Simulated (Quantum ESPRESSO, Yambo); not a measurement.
# Mg2Ge (Fm-3m): Bethe-Salpeter spectra with Yambo, part 2 of 4

How far does the k mesh set the exciton binding of Mg2Ge (Fm-3m)?

Quantum ESPRESSO 7.5 and Yambo 5.3.0; PBE and many-body steps on it, plane waves. Known limits of the many-body steps: not at the basis limit; mesh may overstate the screening; no spin-orbit coupling; coarse k mesh; bindings not settled in the k mesh.

So far. Step 4 (Screening and self-energy, 4×4×4 mesh, 116 bands …): The gap on the mesh goes from 0.13 eV to 0.43 eV, a correction of +0.30 eV. Step 5 (Empty states on the mesh, 4×4×4 mesh, 36 bands): On this mesh the gap is 0.135 eV.

The database entry behind the starting cell differs from later determinations by our own check (0.1 to 0.3 % short, probably kX units), so it need not match the best structure at ambient conditions.

## 7. Excitons

Light makes an electron and a hole together. The Bethe-Salpeter equation adds their screened attraction and their exchange, in a window of bands around the gap.

This step: Bethe-Salpeter equation on PBE with a scissors shift, plane waves, norm-conserving pseudopotentials.

File bse3.in:

```
optics
bss
bse
em1s
dipoles
rim_cut
RandQpts= 1000000
RandGvec= 1 RL
Chimod= "HARTREE"
BSKmod= "SEX"
BSEmod= "resonant"
BSSmod= "d"
BSENGexx= 20 Ry
BSENGBlk= 4 Ry
% BSEQptR
 1 | 1 |
%
% BSEBands
 19 | 25 |
%
% BEnRange
 0 | 4 | eV
%
% BDmRange
 0.1 | 0.1 | eV
%
BEnSteps= 81
% BLongDir
 1 | 0 | 0 |
%
% BndsRnXs
 18 | 36 |
%
NGsBlkXs= 4 Ry
% LongDrXs
 1 | 1 | 1 |
%
% KfnQP_E
 0.57 | 1.0 | 1.0 |
%
WRbsWF
FFTGvecs= 52 Ry
```

Launch:

```console
$ OMP_NUM_THREADS=1 mpirun -n 4 yambo -F bse3.in -J bse3 -C bse3 > bse3.log
```

Output:

```text
 Yambo, version 5.3.0

 [02] CORE Variables Setup
 =========================

  [... cell, symmetries and grids as in the set-up ...]

  [02.05] Energies & Occupations
  ==============================

  [X] === General ===
  [X] Electronic Temperature                        :  0.000000  0.000000 [eV K]
  [X] Bosonic    Temperature                        :  0.000000  0.000000 [eV K]
  [X] Finite Temperature mode                       : no
  [X] El. density                                   :  0.64752E+24 [cm-3]
  [X] Fermi Level                                   :  7.521220 [eV]

  [X] === Gaps and Widths ===
  [X] Conduction Band Min                           :  0.134710 [eV]
  [X] Valence Band Max                              :  0.000000 [eV]
  [X] Filled Bands                                  :  21
  [X] Empty Bands                                   :   22   36
  [X] Direct Gap                                    :  1.045468 [eV]
  [X] Direct Gap localized at k                     :  1
  [X] Indirect Gap                                  :  0.134710 [eV]
  [X] Indirect Gap between kpts                     :   1   7
  [X] Last valence band width                       :  2.717374 [eV]
  [X] 1st conduction band width                     :  2.645846 [eV]

 [03] Transferred momenta grid and indexing
 ==========================================

 [BZ sampling] Q-grid is User defined and/or read from the database

 IBZ Q-points                                      :   8
 BZ  Q-points                                      :   64

 K/Q-points units:
 rlu = crystal or reduced units; cc = cartesian coordinates; iku = interal k-units

 Q [1]          [rlu]:  0.000000  0.000000  0.000000
 Q [2]          [rlu]: -0.35706E-16 -0.79505E-17  0.25000
 Q [3]          [rlu]:  0.15901E-16  0.15901E-16 -0.50000
 Q [4]          [rlu]: -0.10433E-16  0.25000      0.25000
 Q [5]          [rlu]: -0.12489E-16  0.25000      0.50000
 Q [6]          [rlu]:  0.13632E-16  0.25000     -0.25000
 Q [7]          [rlu]:  0.20865E-16 -0.50000     -0.50000
 Q [8]          [rlu]:  0.250000 -0.500000 -0.250000

  [03.01] X + BSE indexes
  =======================

   [03.01.01] Sigma indexes
   ========================

 [04] Coloumb potential Random Integration (RIM)
 ===============================================

  [04.01] RIM initialization
  ==========================

  * Diagonal components only detected *

  8 x (sBL volume)        :  0.070837 [a.u.]
  sBZ random points       :  1000000
  Points outside the sBZ  :   7968281
  RL volume               :  0.566695 [a.u.]
  Integrated volume       :  0.568951 [a.u.]

  [04.02] RIM integrals
  =====================

  Gamma point sphere radius             :  0.075053 [a.u.]
  Points outside the sphere             :   800476
  [Int_sBZ(q=0) 1/q^2]*(Vol_sBZ)^(-1/3) =:  7.776341
                                 should be <:  7.795600

  Summary of Coulomb integrals for non-metallic bands |Q|[au] RIM/Bare

  Q [1] 0.100000E-4 0.997530 * Q [2] 0.225734 1.069186
  Q [4] 0.260655 1.068537 * Q [6] 0.368622 1.029949
  Q [5] 0.432248 1.023412 * Q [3] 0.451468 1.020404
  Q [7] 0.521311 1.016961 * Q [8] 0.582843 1.014075

 [05] External/Internal QP corrections
 =====================================

 [QP_apply] Action to be applied: USER defined scissor

  [05.01]  QP corrections report
  ==============================

  [K+QP] === General ===
  [K+QP] Electronic Temperature                     :  0.000000  0.000000 [eV K]
  [K+QP] Bosonic    Temperature                     :  0.000000  0.000000 [eV K]
  [K+QP] Finite Temperature mode                    : no
  [K+QP] El. density                                :  0.64752E+24 [cm-3]
  [K+QP] Fermi Level                                :  0.000000 [eV]

  [K+QP] === Gaps and Widths ===
  [K+QP] Conduction Band Min                        :  0.704710 [eV]
  [K+QP] Valence Band Max                           :  0.000000 [eV]
  [K+QP] Filled Bands                               :  21
  [K+QP] Empty Bands                                :   22   36
  [K+QP] Direct Gap                                 :  1.615468 [eV]
  [K+QP] Direct Gap localized at k                  :  1
  [K+QP] Indirect Gap                               :  0.704710 [eV]
  [K+QP] Indirect Gap between kpts                  :   1   7
  [K+QP] Last valence band width                    :  2.717374 [eV]
  [K+QP] 1st conduction band width                  :  2.645846 [eV]

  [coarse-grid] Minimum Bare Gap        [ev]:  0.134710
  [coarse-grid] Minimum Gap Correction  [ev]:  0.570000

  Eqp @ K [1]
  -162.7981 -109.9266 -109.9266 -109.9266  -76.1511  -76.1482  -42.9288  -42.9288
  -42.92875 -42.91500 -42.91500 -42.91500 -23.65475 -23.65474 -23.65474 -23.63667
   -23.6367     -9.76588    -0.203822E-6 -0.146551E-6   0.00000      1.61547      3.38035      3.38035
    3.38035   6.69945   6.69945   6.72266   7.64850   7.64850   7.64850  11.43980
   18.83089  18.83089  18.83089  19.64230
  Eqp @ K [2]
  -162.7981 -109.9266 -109.9266 -109.9266  -76.1507  -76.1487  -42.9269  -42.9268
  -42.92677 -42.91724 -42.91704 -42.91704 -23.65480 -23.65422 -23.65422 -23.63654
[...]
14.06394  14.06394  14.85323  20.18245
  Eqp @ K [3]
[...]
16.39071  16.39071  16.47594  16.47594
  Eqp @ K [4]
[...]
13.72565  14.93579  15.50876  16.13135
  Eqp @ K [5]
[...]
14.95685  15.21068  15.48854  15.51949
  [... 2 further k-points ...]
  Eqp @ K [8]
[...]
-42.92203 -42.92203 -42.91299 -42.91285 -23.65439 -23.65439 -23.65256 -23.63689
  -23.63593  -8.02740  -3.69111  -3.69111  -2.71737   3.35056   4.29876   4.35315
    4.35315   9.03502   9.03502  10.10870  11.40997  12.14348  12.73519  13.11544
   13.11544  15.81119  15.81122  16.13399

 [06] Dipoles
 ============

  [06.01] Setup: observables and procedures
  =========================================

  [WARNING] [r,Vnl^pseudo] included in position and velocity dipoles.

  [WARNING] In case H contains other non local terms, these are neglected

 [07] Static Dielectric Matrix
 =============================

 [WR./bse3//ndb.em1s]------------------------------------------------------------
  Brillouin Zone Q/K grids (IBZ/BZ)                :    8   64    8   64
  RL vectors                                       :  2741 [WF]
  Coulomb cutoff potential                         : none
  Electronic Temperature                           :  0.000000 [K]
  Bosonic    Temperature                           :  0.000000 [K]
  Static diel. fun.  energies                      : Perdew, Burke & Ernzerhof(X)+Perdew, Burke & Ernzerhof(C)
  wavefunctions                                    : Perdew, Burke & Ernzerhof(X)+Perdew, Burke & Ernzerhof(C)
  Global Gauge                                     : length
  X matrix size                                    :   65
  X band range                                     :   18   36
  X e/h energy range                               : -1.000000 -1.000000 [eV]
  X Time ordering                                  : T
  X Hxc Kernel                                     : HARTREE
  X Drude frequency                                :  0.000000  0.000000
  X poles                                          :  100.0000 [o/o]
  RL vectors in the sum                            :  2741
  [r,Vnl] included                                 : yes
  Field direction                                  :  0.577350E-5  0.577350E-5  0.577350E-5
  BZ energy Double Grid                            : no
  BZ energy DbGd points                            : 0
  BZ Q point size factor                           : -1.000000
  X Optical Averaged directions                    : none

 [08] Bethe Salpeter Equation driver
 ===================================

  [08.01] Bethe Salpeter Equation @q1
  ===================================

   [08.01.01] Transition pre-analysis @q1
   ======================================

   [08.01.02] Transition Groups build-up @q1
   =========================================

   [BSK] Transition groups (total):  16
   [BSK] Size (resonant):   768
   [BSK]         (total):   768
   [BSK] N. of matrices :  1

   [08.01.03] Loading Dipoles @q1
   ==============================

   [08.01.04] Independent Particles properties @q1
   ===============================================

   ==========================================================

   [BSE] Exchange components :   701
   [BSE] Correlation components :   65  283

    [08.01.05.01] Screened interaction header I/O
    =============================================

    [08.01.05.02] Main kernel loop
    ==============================

    [08.01.05.03] Wave-Function Phases
    ==================================

    [BSE] WF phases found       :  50.00000 [o/o]

   [08.01.06] BSE solver(s) @q1
   ============================

   [08.01.07] Diago Solver @q1
   ===========================

 [11] Game Over & Game summary
```

Hardware: 4 MPI ranks of Arm Neoverse V1, shared host.

This step gave:

| Item | Value |
| --- | --- |
| transitions in the window | 768 |
| direct gap of the transition levels | 1.615 eV |
| lowest state | 1.561 eV |
| first strong exciton (over a fiftieth of the strongest listed) | 1.561 eV |
| binding of the lowest state below the direct gap | 0.05403 eV |
| Coulomb term of one mesh cell | 0.06970 eV |

The binding is 0.78 times the screened Coulomb term of one mesh cell (0.07 eV), so it is not shown settled.

The lowest state lies at 1.561 eV, 0.054 eV under the direct gap.

Lines within 3 meV are set at the lowest of them, and the highest group, which the list may cut short, is left out. Exciton lines, with heights relative to the strongest:

```
position (eV)  lines merged  strength, relative
        1.561             3                  45
        2.209             3                 100
        2.243             3                 0.0
        2.246             2                 0.0
        2.361             3                  16
        2.374             5                 0.0
        2.381             3                 0.0
```

The ε₂ has structure finer than the step of the table below, so its rows give means over 0.2 eV, whole bins alone (the curve runs from 0 to 4 eV). Peaks (eV: height): BSE 1.55: 69.8, 2.20: 155, 3.00: 110; no electron-hole interaction 1.60: 44.2, 2.40: 111, 3.15: 141.

Field along x; broadening 0.1 eV; transition window only. Limits: finite bands, cutoff and mesh; mesh may overstate the screening; no spin-orbit coupling; exciton not shown settled in the k mesh. ε₂ against photon energy; means over each step:

```
photon energy (eV)    BSE  no electron-hole interaction
               0.2  0.983                         0.749
               0.4   1.24                         0.921
               0.6   1.64                          1.17
               0.8   2.32                          1.57
               1.0   3.64                          2.29
               1.2   7.19                          3.98
               1.4   25.2                          10.8
               1.6   54.1                          35.5
               1.8   22.0                          16.6
               2.0   38.8                          14.0
               2.2    125                          43.7
               2.4   61.2                          96.2
               2.6   33.5                          41.5
               2.8   40.9                          32.3
               3.0   88.8                          74.5
               3.2   42.1                           120
               3.4   17.4                          43.0
               3.6   10.0                          21.2
               3.8   6.85                          11.4
```

## 8. Triplet (no exchange term)

bse4.in, as its differences from bse3.in of step 7:

```diff
@@ -12,3 +12,3 @@
 BSSmod= "d"
-BSENGexx= 20 Ry
+BSENGexx= 1 RL
 BSENGBlk= 4 Ry
```

Launch:

```console
$ OMP_NUM_THREADS=1 mpirun -n 4 yambo -F bse4.in -J bse4,bse3_W -C bse4 > bse4.log
```

Output:

```text
 Yambo, version 5.3.0

 [02] CORE Variables Setup
 =========================

  [... cell, symmetries and grids as in the set-up ...]

  [02.05] Energies & Occupations
  ==============================

  [X] === General ===
  [X] Electronic Temperature                        :  0.000000  0.000000 [eV K]
  [X] Bosonic    Temperature                        :  0.000000  0.000000 [eV K]
  [X] Finite Temperature mode                       : no
  [X] El. density                                   :  0.64752E+24 [cm-3]
  [X] Fermi Level                                   :  7.521220 [eV]

  [X] === Gaps and Widths ===
  [X] Conduction Band Min                           :  0.134710 [eV]
  [X] Valence Band Max                              :  0.000000 [eV]
  [X] Filled Bands                                  :  21
  [X] Empty Bands                                   :   22   36
  [X] Direct Gap                                    :  1.045468 [eV]
  [X] Direct Gap localized at k                     :  1
  [X] Indirect Gap                                  :  0.134710 [eV]
  [X] Indirect Gap between kpts                     :   1   7
  [X] Last valence band width                       :  2.717374 [eV]
  [X] 1st conduction band width                     :  2.645846 [eV]

 [03] Transferred momenta grid and indexing
 ==========================================

 IBZ Q-points                                      :   8
 BZ  Q-points                                      :   64

 K/Q-points units:
 rlu = crystal or reduced units; cc = cartesian coordinates; iku = interal k-units

 Q [1]          [rlu]:  0.000000  0.000000  0.000000
 Q [2]          [rlu]: -0.35706E-16 -0.79505E-17  0.25000
 Q [3]          [rlu]:  0.15901E-16  0.15901E-16 -0.50000
[...]
[K+QP] Direct Gap                                 :  1.615468 [eV]
  [K+QP] Direct Gap localized at k                  :  1
  [K+QP] Indirect Gap                               :  0.704710 [eV]
  [K+QP] Indirect Gap between kpts                  :   1   7
  [K+QP] Last valence band width                    :  2.717374 [eV]
  [K+QP] 1st conduction band width                  :  2.645846 [eV]

  [coarse-grid] Minimum Bare Gap        [ev]:  0.134710
  [coarse-grid] Minimum Gap Correction  [ev]:  0.570000

  Eqp @ K [1]
  -162.7981 -109.9266 -109.9266 -109.9266  -76.1511  -76.1482  -42.9288  -42.9288
  -42.92875 -42.91500 -42.91500 -42.91500 -23.65475 -23.65474 -23.65474 -23.63667
   -23.6367     -9.76588    -0.203822E-6 -0.146551E-6   0.00000      1.61547      3.38035      3.38035
[...]
18.83089  18.83089  18.83089  19.64230
  Eqp @ K [2]
[...]
14.06394  14.06394  14.85323  20.18245
  Eqp @ K [3]
[...]
16.39071  16.39071  16.47594  16.47594
  Eqp @ K [4]
[...]
13.72565  14.93579  15.50876  16.13135
  Eqp @ K [5]
[...]
14.95685  15.21068  15.48854  15.51949
  [... 2 further k-points ...]
  Eqp @ K [8]
[...]
-23.63593  -8.02740  -3.69111  -3.69111  -2.71737   3.35056   4.29876   4.35315
    4.35315   9.03502   9.03502  10.10870  11.40997  12.14348  12.73519  13.11544
   13.11544  15.81119  15.81122  16.13399

 [06] Dipoles
 ============

  [06.01] Setup: observables and procedures
  =========================================

  [WARNING] [r,Vnl^pseudo] included in position and velocity dipoles.

  [WARNING] In case H contains other non local terms, these are neglected

 [07] Static Dielectric Matrix
 =============================

    [08.01.05.02] Main kernel loop
    ==============================

    [08.01.05.03] Wave-Function Phases
    ==================================

    [BSE] WF phases found       :  50.00000 [o/o]

   [08.01.06] BSE solver(s) @q1
   ============================

   [08.01.07] Diago Solver @q1
   ===========================

 [11] Game Over & Game summary
```

The lowest triplet lies at 1.539 eV; without spin-orbit coupling triplets are dark, so no spectrum is read.

## 9. Empty states on the mesh, 6×6×6 mesh, 36 bands

This step: Quantum ESPRESSO 7.5; DFT, PBE, plane waves, norm-conserving pseudopotentials.

File pw.in:

```
&control
  calculation = 'nscf'
  prefix = 'x'
  outdir = 'o'
  pseudo_dir = 'pseudo'
/
&system
  ibrav = 0
  nat = 3
  ntyp = 2
  ecutwfc = 116.0
  nbnd = 36
  force_symmorphic = .true.
/
&electrons
  conv_thr = 1e-9
  electron_maxstep = 80
  diago_full_acc = .true.
  diago_thr_init = 5e-6
/
ATOMIC_SPECIES
  Mg 24.305 Mg.upf
  Ge 72.63 Ge.upf
CELL_PARAMETERS angstrom
  0.0000000000 3.1890000000 3.1890000000
  3.1890000000 0.0000000000 3.1890000000
  3.1890000000 3.1890000000 -0.0000000000
ATOMIC_POSITIONS crystal
  Mg 0.2500000000 0.2500000000 0.2500000000
  Mg 0.7500000000 0.7500000000 0.7500000000
  Ge 0.0000000000 0.0000000000 0.0000000000
K_POINTS automatic
  6 6 6 0 0 0
```

Launch:

```console
$ OMP_NUM_THREADS=1 mpirun -n 4 pw.x -nk 4 -in pw.in > pw.out
```

Output:

```text
[banner, memory and clock lines left out]
Program PWSCF v.7.5 starts

     Atomic positions and unit cell read from directory:
     o/x.save/

     Message from routine setup:
     using ibrav=0 with symmetry is DISCOURAGED, use correct ibrav instead

     G-vector sticks info

     bravais-lattice index     =            0
     lattice parameter (alat)  =       8.5225  a.u.
     unit-cell volume          =     437.7137 (a.u.)^3
     number of atoms/cell      =            3
     number of atomic types    =            2
     number of electrons       =        42.00
[...]
22.8490  22.8490  23.1451  26.8857

          k = 0.2357 0.2357-0.2357 (  9222 PWs)   bands (ev):

  -155.2769-102.4054-102.4054-102.4054 -68.6292 -68.6277 -35.4044 -35.4041
[...]
-16.1152  -1.4263   3.5768   6.9150   6.9150   8.7109  10.5504  10.5504
    12.6183  13.5621  13.5621  13.9353  18.2780  18.8582  18.8582  19.8837
    19.9817  19.9817  22.6928  26.9039

          k =-0.3536-0.3536 0.3536 (  9264 PWs)   bands (ev):

     [... further k-points ...]

     highest occupied, lowest unoccupied level (ev):     7.5212    7.6559

     XML data file, pseudopotentials, collected wavefunctions
```

Elapsed: 6.9 s, on 4 MPI ranks; peak memory 0.38 GiB.

Numbers from this step:

```yaml
gap: 0.1347 eV
k_of_the_valence_top: 0, 0, 0
k_of_the_conduction_bottom: 0, -0.5, -0.5
least_direct_gap: 1.045 eV
k_points_computed: 16
lowest_point_of_the_top_converged_band_above_the_valence_top: 14.05 eV
```

On this mesh the gap is 0.135 eV.

## 10. Conversion and set-up

This step: Yambo 5.3.0; conversion and set-up on PBE, plane waves, norm-conserving pseudopotentials.

Launch:

```console
$ (cd o/x.save; p2y > p2y.log; mv SAVE ../..); yambo > setup.log
```

Output:

```text
 Yambo, version 5.3.0

 [02] CORE Variables Setup
 =========================

  [02.01] Unit cells
  ==================

  Cell kind             :  FCC
  Atoms in the cell     :  Mg  Ge
  number of Mg atoms    :  2
  number of Ge atoms    :  1

  List of atomic masses
  Mass of Mg    :  24.30500
  Mass of Ge    :  72.63000

  List of atomic coordinates    : [cc]
  Mg1       :  3.013168  3.013168  3.013168  order 1
  Mg2       :  9.039505  9.039505  9.039505  order 2
  Ge1       :  0.000000  0.000000  0.000000  order 3

[...]
Q [ 1]         [rlu]:  0.000000  0.000000  0.000000
 Q [ 2]         [rlu]: -0.22669E-16  0.50861E-17  0.16667
 Q [ 3]         [rlu]: -0.45339E-16  0.10172E-16  0.33333
[...]
Q [ 8]         [rlu]:  0.13632E-16  0.16667     -0.33333
 Q [ 9]         [rlu]: -0.90377E-17  0.16667     -0.16667
 Q [10]         [rlu]: -0.13910E-16  0.33333      0.33333
     [... 4 further rows ...]
 Q [15]         [rlu]:  0.166667  0.333333 -0.333333
 Q [16]         [rlu]:  0.166667 -0.500000 -0.333333

  [03.01] X indexes
  =================

   [03.01.01] Sigma indexes
   ========================

 [06] Game Over & Game summary
```

(Continued in part 3 of 4.)

[Paths, hosts, dates, memory and timing lines, banners, echoed tables and standing remarks are left out of the program output.]

[Logs are printed without paths, hosts, clocks, repeated set-up lines and the standing remarks that a program may print on its own settings, such as how far it seeks lower states.]

[Runs of the session that timed out or met a known fault of the program may be left out.]

[Hosts, paths, dates, database ids (printed as entryN), source tags and the programs' standing remarks are cut or masked in the printed files.]
